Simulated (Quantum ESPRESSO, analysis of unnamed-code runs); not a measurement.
Records of electronic-structure calculations.

### V_O in YOF (P4/nmm): configuration coordinates (+1/0) (Quantum ESPRESSO)

The cell holds 47 atoms: 16 Y, 15 O and 16 F. Its edges and angles: a = 7.542 Å, b = 7.542 Å, c = 10.711 Å, α = 90.0°, β = 90.0°, γ = 90.0°. It derives from YOF. Nearest the centre at fractional (0.500, 0.500, 0.750): Y44 at 2.22 Å, Y43 at 2.23 Å, Y32 at 2.23 Å, Y19 at 2.23 Å, O22 at 2.62 Å, O45 at 2.62 Å, O10 at 2.63 Å, O34 at 2.63 Å.

```
method                             : Quantum ESPRESSO plane-wave DFT, LDA, GBRV 1.5 LDA potentials; relaxation of all atoms of a defect supercell at fixed charge in a uniform background (and 2 further levels or steps)
program                            : Quantum ESPRESSO 7.5 and analysis of the unnamed code runs 0.2.0
settings of one run                : cutoff 612.256 eV, 197 bands, valence Y: 11.0, F: 7.0, O: 6.0 e, potential kinds Y: us, F: us, O: us, LDA form PZ81
cost                               : 10 runs, 17 min in all on 4 MPI ranks of Arm Neoverse V2, shared host (the runs of this entry)
notes                              : These are differences at fixed charge from uncorrected cell energies; ions beyond the cell can’t answer, so in an ionic host they are too small. No level is placed here, since that needs the host’s edges and a correction. Limits: one start from small random displacements, which can miss a deeper distorted minimum; one cell of 47 atoms at the zone centre, images 7.5 Å apart; that one point can miss the host’s band edges, so a level near an edge may be bound by the sampling alone; LDA makes the gap too small and tends to spread out bound carriers.
ΔQ                                 : 1.68 amu½ Å
relaxation energy of charge plus 1 : 0.45 eV
relaxation energy of charge 0      : 0.40 eV
Huang–Rhys factor of charge 0      : 11.7
```

The change of charge moves the atoms by ΔQ = 1.68 amu½ Å, and the cell's lattice takes up 0.45 eV (charge +1) and 0.40 eV (charge 0). From the minimum of charge 0 to that of charge +1 the largest moves are 0.06 to 0.08 Å, by 4 Y, 2 F and 3 O atoms, 2.2 to 2.6 Å from the defect's centre.

[Logs are printed without paths, hosts, clocks, repeated set-up lines and the standing remarks that a program may print on its own settings, such as how far it seeks lower states.]

[Hosts, paths, dates, database ids (printed as entryN), source tags and the programs' standing remarks are cut or masked in the printed files.]
